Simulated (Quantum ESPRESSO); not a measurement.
## TePb (Fm-3m): phonons by level of theory

Wanted: the same phonon run on TePb (Fm-3m) at several levels.

Main program and level: Quantum ESPRESSO 7.5; DFT LDA, scalar-relativistic, plane waves, GBRV ultrasoft pseudopotentials.

**What experiment says.**

For PbTe, rocksalt (melt-grown single-crystal fragment, about 42 um across, 125 K), “Correlated local dipoles in PbTe” (2017, arxiv:1709.02863) gives, by single-crystal x-ray diffraction: lattice constant a (cubic lattice constant a at 125 K) 6.4397 ± 0.0001 Å.

“Lattice Properties of PbX (X = S, Se, Te): Experimental Studies and ab initio Calculations Including Spin-Orbit Effects” (2008, arxiv:0808.3152) quotes from earlier work for PbTe, rock salt (bulk crystal, 5 K): infrared mode (TO at Gamma) 18 cm⁻¹ [soft, strongly anharmonic mode near a ferroelectric instability].

**1. Starting point**

Symmetry: Fm-3m, No. 225, cubic system. Conventional cell: a = 6.462 Å, b = 6.462 Å, c = 6.462 Å, α = 90.00°, β = 90.00°, γ = 90.00°. Nearest to Te lie 6 Pb at 3.23 Å. Nearest to Pb lie 6 Te at 3.23 Å. Farther neighbours and most contacts between anions are not listed.

**2. A first look**

A cheap run with smearing and empty bands tells whether the crystal has a gap, which decides between fixed occupations and smearing later on.

probe.in reads:

```
&control
   calculation = 'scf'
   prefix = 'x'
   outdir = './tmp'
   pseudo_dir = './pseudo'
   tprnfor = .true.
   tstress = .true.
   verbosity = 'high'
/
&system
   ibrav = 0
   nat = 2
   ntyp = 2
   ecutwfc = 40.0
   ecutrho = 240.0
   occupations = 'smearing'
   smearing = 'gaussian'
   degauss = 0.01
/
&electrons
   conv_thr = 1.0d-07
   mixing_beta = 0.7
   electron_maxstep = 100
/
ATOMIC_SPECIES
 Te    127.6000  Te.upf
 Pb    207.2000  Pb.upf
CELL_PARAMETERS angstrom
     0.000000000    3.231000000    3.231000000
     3.231000000    0.000000000    3.231000000
     3.231000000    3.231000000    0.000000000
ATOMIC_POSITIONS crystal
 Te     0.500000000   0.500000000   0.500000000
 Pb     0.000000000   0.000000000   0.000000000
K_POINTS automatic
 6 6 6 0 0 0
```

Started as:

```console
$ OMP_NUM_THREADS=1 mpirun -n 4 pw.x -nk 4 -in probe.in > probe.out
```

The log of the run:

```text
[banners, grids, parts of the stress and lines that vanish by symmetry left out]
Program PWSCF v.7.5
     Message from routine setup:
     using ibrav=0 with symmetry is DISCOURAGED, use correct ibrav instead
[...]
kinetic-energy cutoff     =      40.0000  Ry
     charge density cutoff     =     240.0000  Ry
     scf convergence threshold =      1.0E-07
[...]
Exchange-correlation= SLA  PZ   NOGX NOGC
                           (   1   1   0   0   0   0   0)
[...]
48 Sym. Ops., with inversion, found
[...]
(     0          1          0      )
                  (     0          0          1      )
[...]
( -0.0000000  1.0000000  0.0000000 )
                  ( -0.0000000  0.0000000  1.0000000 )
[...]
(     1          0         -1      )
                  (     0          0         -1      )
[...]
(  0.0000000 -1.0000000 -0.0000000 )
[...]
(    -1          1          0      )
                  (     0          1         -1      )
[...]
( -1.0000000  0.0000000 -0.0000000 )
                  ( -0.0000000  1.0000000 -0.0000000 )
[...]
number of k points=    16  Gaussian smearing, width (Ry)=  0.0100
[...]
End of self-consistent calculation
[...]
the Fermi energy is     7.4217 ev
!    total energy              =    -190.62287039 Ry
[...]
convergence has been achieved in   7 iterations
[...]
atom    1 type  1   force =     0.00000000    0.00000000    0.00000000
     atom    2 type  2   force =     0.00000000    0.00000000    0.00000000
[...]
Total force =     0.000000     Total SCF correction =     0.000000
[...]
total   stress  (Ry/bohr**3)                   (kbar)     P=      -18.35
[...]
XML data file, charge density, pseudopotentials, collected wavefunctions

   JOB DONE.
```

Run time: 9 s. Hardware: 4 MPI ranks of Intel Xeon at 2.50GHz (Skylake/Cascade Lake), shared host; 32 s of CPU time.

This step gave:

```
volume per atom   : 33.73 Å³
pressure          : -1.835 GPa
gap on the k-mesh : 0.6234 eV
```

A gap of 0.62 eV opens on this mesh, so the crystal is taken as an insulator; the start stands at -1.8 GPa.

**3. Relaxation**

The relaxation runs at a cutoff a fifth above that of the response, since stress converges more slowly with the basis than frequencies do. Forces and stress are brought to rest with tight thresholds.

relax.in reads:

```
&control
   calculation = 'vc-relax'
   prefix = 'x'
   outdir = './tmp'
   pseudo_dir = './pseudo'
   tprnfor = .true.
   tstress = .true.
   forc_conv_thr = 2.0d-05
   etot_conv_thr = 1.0d-07
   nstep = 40
/
&system
   ibrav = 0
   nat = 2
   ntyp = 2
   ecutwfc = 48
   ecutrho = 288.0
   occupations = 'fixed'
   nbnd = 12
/
&electrons
   conv_thr = 1.0d-11
   mixing_beta = 0.7
   electron_maxstep = 100
/
&ions
/
&cell
   press_conv_thr = 0.2
/
ATOMIC_SPECIES
 Te    127.6000  Te.upf
 Pb    207.2000  Pb.upf
CELL_PARAMETERS angstrom
     0.000000000    3.231000000    3.231000000
     3.231000000    0.000000000    3.231000000
     3.231000000    3.231000000    0.000000000
ATOMIC_POSITIONS crystal
 Te     0.500000000   0.500000000   0.500000000
 Pb     0.000000000   0.000000000   0.000000000
K_POINTS automatic
 6 6 6 0 0 0
```

Started as:

```console
$ OMP_NUM_THREADS=1 mpirun -n 4 pw.x -nk 4 -in relax.in > relax.out
```

The log of the run:

```text
[banners, grids, parts of the stress and lines that vanish by symmetry left out]
[banner, memory and clock lines left out]
Program PWSCF v.7.5

[...]
kinetic-energy cutoff     =      48.0000  Ry
     charge density cutoff     =     288.0000  Ry
     scf convergence threshold =      1.0E-11
[...]
energy convergence thresh.=      1.0E-07
     force convergence thresh. =      2.0E-05
     press convergence thresh. =      2.0E-01
     Exchange-correlation= SLA  PZ   NOGX NOGC
                           (   1   1   0   0   0   0   0)
[...]
48 Sym. Ops., with inversion, found
[...]
number of k points=    16
[...]
c_bands:  3 eigenvalues not converged
     c_bands:  1 eigenvalues not converged
     c_bands:  2 eigenvalues not converged
[...]
End of self-consistent calculation
[...]
highest occupied, lowest unoccupied level (ev):     7.1101    7.7335
!    total energy              =    -190.62317659 Ry
[...]
convergence has been achieved in  19 iterations
[...]
atom    1 type  1   force =     0.00000000    0.00000000    0.00000000
     atom    2 type  2   force =     0.00000000    0.00000000    0.00000000
     Total force =     0.000000     Total SCF correction =     0.000000
[...]
total   stress  (Ry/bohr**3)                   (kbar)     P=      -18.67
[...]
number of bfgs steps    =   0
[...]
CELL_PARAMETERS (angstrom)
[...]
ATOMIC_POSITIONS (crystal)
Te               0.5000000000        0.5000000000        0.5000000000
Pb               0.0000000000        0.0000000000        0.0000000000
[...]
New effective cutoffs (rho, wfc):  288.55   48.28
[...]
End of self-consistent calculation
[...]
highest occupied, lowest unoccupied level (ev):     7.2538    7.8567
!    total energy              =    -190.62366084 Ry
[...]
convergence has been achieved in   9 iterations
[...]
atom    1 type  1   force =     0.00000000    0.00000000    0.00000000
     atom    2 type  2   force =    -0.00000000    0.00000000    0.00000000
     Total force =     0.000000     Total SCF correction =     0.000000
[...]
total   stress  (Ry/bohr**3)                   (kbar)     P=      -14.67
[...]
number of bfgs steps    =   1
[...]
CELL_PARAMETERS (angstrom)
[...]
ATOMIC_POSITIONS (crystal)
Te               0.5000000000        0.5000000000        0.5000000000
Pb               0.0000000000        0.0000000000       -0.0000000000
[...]
New effective cutoffs (rho, wfc):  291.32   48.74
[...]
End of self-consistent calculation
[...]
highest occupied, lowest unoccupied level (ev):     7.4735    8.0443
!    total energy              =    -190.62416245 Ry
[...]
convergence has been achieved in  13 iterations
[...]
atom    1 type  1   force =     0.00000000    0.00000000    0.00000000
     atom    2 type  2   force =    -0.00000000    0.00000000    0.00000000
     Total force =     0.000000     Total SCF correction =     0.000000
[...]
total   stress  (Ry/bohr**3)                   (kbar)     P=       -8.29
[...]
number of bfgs steps    =   2
[...]
CELL_PARAMETERS (angstrom)
[...]
ATOMIC_POSITIONS (crystal)
[...]
New effective cutoffs (rho, wfc):  294.91   49.34
[...]
End of self-consistent calculation
[...]
highest occupied, lowest unoccupied level (ev):     7.7603    8.2879
!    total energy              =    -190.62437085 Ry
[...]
convergence has been achieved in  13 iterations
[...]
atom    1 type  1   force =    -0.00000000   -0.00000000    0.00000000
     atom    2 type  2   force =     0.00000000   -0.00000000    0.00000000
     Total force =     0.000000     Total SCF correction =     0.000000
[...]
total   stress  (Ry/bohr**3)                   (kbar)     P=        0.52
[...]
number of bfgs steps    =   3
[...]
CELL_PARAMETERS (angstrom)
[...]
ATOMIC_POSITIONS (crystal)
[...]
New effective cutoffs (rho, wfc):  294.70   49.31
[...]
End of self-consistent calculation
[...]
highest occupied, lowest unoccupied level (ev):     7.7433    8.2735
!    total energy              =    -190.62437166 Ry
[...]
convergence has been achieved in  14 iterations
[...]
atom    1 type  1   force =     0.00000000    0.00000000   -0.00000000
     atom    2 type  2   force =     0.00000000    0.00000000    0.00000000
     Total force =     0.000000     Total SCF correction =     0.000000
[...]
total   stress  (Ry/bohr**3)                   (kbar)     P=       -0.02
[...]
number of bfgs steps    =   4
[...]
small trust_radius: resetting bfgs history
[...]
CELL_PARAMETERS (angstrom)
[...]
ATOMIC_POSITIONS (crystal)
[...]
New effective cutoffs (rho, wfc):  294.70   49.31
[...]
End of self-consistent calculation
[...]
highest occupied, lowest unoccupied level (ev):     7.7435    8.2736
!    total energy              =    -190.62437166 Ry
[...]
convergence has been achieved in   3 iterations
[...]
atom    1 type  1   force =    -0.00000000   -0.00000000   -0.00000000
     atom    2 type  2   force =     0.00000000    0.00000000    0.00000000
     Total force =     0.000000     Total SCF correction =     0.000000
[...]
total   stress  (Ry/bohr**3)                   (kbar)     P=       -0.01
[...]
bfgs converged in   6 scf cycles and   5 bfgs steps
[...]
End of BFGS Geometry Optimization
     Final enthalpy           =    -190.6243716575 Ry
     File ./tmp/x.bfgs deleted, as requested
[...]
CELL_PARAMETERS (angstrom)
[...]
ATOMIC_POSITIONS (crystal)
Te               0.5000000000        0.5000000000        0.5000000000
Pb               0.0000000000        0.0000000000       -0.0000000000
[...]
Final scf calculation at the relaxed structure.
[...]
kinetic-energy cutoff     =      48.0000  Ry
     charge density cutoff     =     288.0000  Ry
     scf convergence threshold =      1.0E-13
[...]
press convergence thresh. =      2.0E-01
     Exchange-correlation= SLA  PZ   NOGX NOGC
                           (   1   1   0   0   0   0   0)
[...]
48 Sym. Ops., with inversion, found
[...]
number of k points=    16
[...]
c_bands:  2 eigenvalues not converged
     c_bands:  1 eigenvalues not converged
     c_bands:  2 eigenvalues not converged
[...]
End of self-consistent calculation
[...]
highest occupied, lowest unoccupied level (ev):     7.7435    8.2736
!    total energy              =    -190.62432927 Ry
[...]
convergence has been achieved in  22 iterations
[...]
atom    1 type  1   force =    -0.00000000    0.00000000   -0.00000000
     atom    2 type  2   force =     0.00000000   -0.00000000    0.00000000
     Total force =     0.000000     Total SCF correction =     0.000000
[...]
total   stress  (Ry/bohr**3)                   (kbar)     P=       -0.09
[...]
XML data file, charge density, pseudopotentials, collected wavefunctions
```

It took 76 s on 4 MPI ranks.

The steps of the relaxation:

| step | energy less that of the first step (eV) | largest force (eV/Å) | pressure (GPa) | volume (Å³) |
| --- | --- | --- | --- | --- |
| 1 | 0.0000 | 0.0000 | -1.87 | 67.46 |
| 2 | -0.0066 | 0.0000 | -1.47 | 66.82 |
| 3 | -0.0134 | 0.0000 | -0.83 | 65.87 |
| 4 | -0.0162 | 0.0000 | 0.05 | 64.67 |
| 5 | -0.0163 | 0.0000 | 0.00 | 64.74 |
| 6 | -0.0163 | 0.0000 | 0.00 | 64.74 |
| 7 | -0.0157 | 0.0000 | -0.01 | 64.74 |

| conventional cell, symmetrised | before | after | change |
| --- | --- | --- | --- |
| a (Å) | 6.462 | 6.374 | -1.4 % |
| b (Å) | 6.462 | 6.374 | -1.4 % |
| c (Å) | 6.462 | 6.374 | -1.4 % |
| volume (Å³/atom) | 33.73 | 32.37 | -4.0 % |

The relaxed structure:

```xyz
2
Lattice="0.0000 3.1869 3.1869 3.1869 0.0000 3.1869 3.1869 3.1869 0.0000" Properties=species:S:1:pos:R:3 pbc="T T T"
Te    3.1869    3.1869    3.1869
Pb    0.0000    0.0000    0.0000
```

The last row of the table of steps is pw.x's closing run on a basis chosen anew for the final cell, so its energy can jump.

This step gave:

* volume per atom: 32.37 Å³
* pressure: -0.009 GPa
* gap on the k-mesh: 0.5301 eV

The volume changes by -4.0 % from the cell with which this run began.

**4. Ground state**

The response is built on this ground state, so it is converged far tighter than an energy would need. With a gap, occupations are fixed, which also allows the response to an electric field.

scf.in reads:

```
&control
   calculation = 'scf'
   prefix = 'x'
   outdir = './tmp'
   pseudo_dir = './pseudo'
   tprnfor = .true.
   tstress = .true.
/
&system
   ibrav = 0
   nat = 2
   ntyp = 2
   ecutwfc = 40.0
   ecutrho = 240.0
   occupations = 'fixed'
   nbnd = 12
/
&electrons
   conv_thr = 1.0d-12
   mixing_beta = 0.7
   electron_maxstep = 100
/
ATOMIC_SPECIES
 Te    127.6000  Te.upf
 Pb    207.2000  Pb.upf
CELL_PARAMETERS angstrom
     0.000000000    3.186938928    3.186938928
     3.186938928    0.000000000    3.186938928
     3.186938928    3.186938928    0.000000000
ATOMIC_POSITIONS crystal
 Te     0.500000000   0.500000000   0.500000000
 Pb     0.000000000   0.000000000   0.000000000
K_POINTS automatic
 6 6 6 0 0 0
```

Started as:

```console
$ OMP_NUM_THREADS=1 mpirun -n 4 pw.x -nk 4 -in scf.in > scf.out
```

The log of the run:

```text
[banners, grids, parts of the stress and lines that vanish by symmetry left out]
[banner, memory and clock lines left out]
Program PWSCF v.7.5

[...]
kinetic-energy cutoff     =      40.0000  Ry
     charge density cutoff     =     240.0000  Ry
     scf convergence threshold =      1.0E-12
[...]
Exchange-correlation= SLA  PZ   NOGX NOGC
                           (   1   1   0   0   0   0   0)
[...]
48 Sym. Ops., with inversion, found
[...]
number of k points=    16
[...]
c_bands:  1 eigenvalues not converged
     c_bands:  3 eigenvalues not converged
     c_bands:  2 eigenvalues not converged
[...]
End of self-consistent calculation
[...]
highest occupied, lowest unoccupied level (ev):     7.7435    8.2736
!    total energy              =    -190.62402482 Ry
[...]
convergence has been achieved in  16 iterations
[...]
atom    1 type  1   force =    -0.00000000    0.00000000   -0.00000000
     atom    2 type  2   force =     0.00000000   -0.00000000    0.00000000
     Total force =     0.000000     Total SCF correction =     0.000000
[...]
total   stress  (Ry/bohr**3)                   (kbar)     P=        0.20
[...]
XML data file, charge density, pseudopotentials, collected wavefunctions
```

The job ended after 15 s (4 MPI ranks).

Read from the output:

| Item | Value |
| --- | --- |
| pressure | 0.02 GPa |

The cell stands at 0.02 GPa, close enough for phonons.

(Part 1 of 4 ends here.)

[Host names and launcher messages were left out of these logs when they were recorded.]

[Logs are printed without paths, hosts, clocks, repeated set-up lines and the standing remarks that a program may print on its own settings, such as how far it seeks lower states.]

[Hosts, paths, dates, database ids (printed as entryN), source tags and the programs' standing remarks are cut or masked in the printed files.]
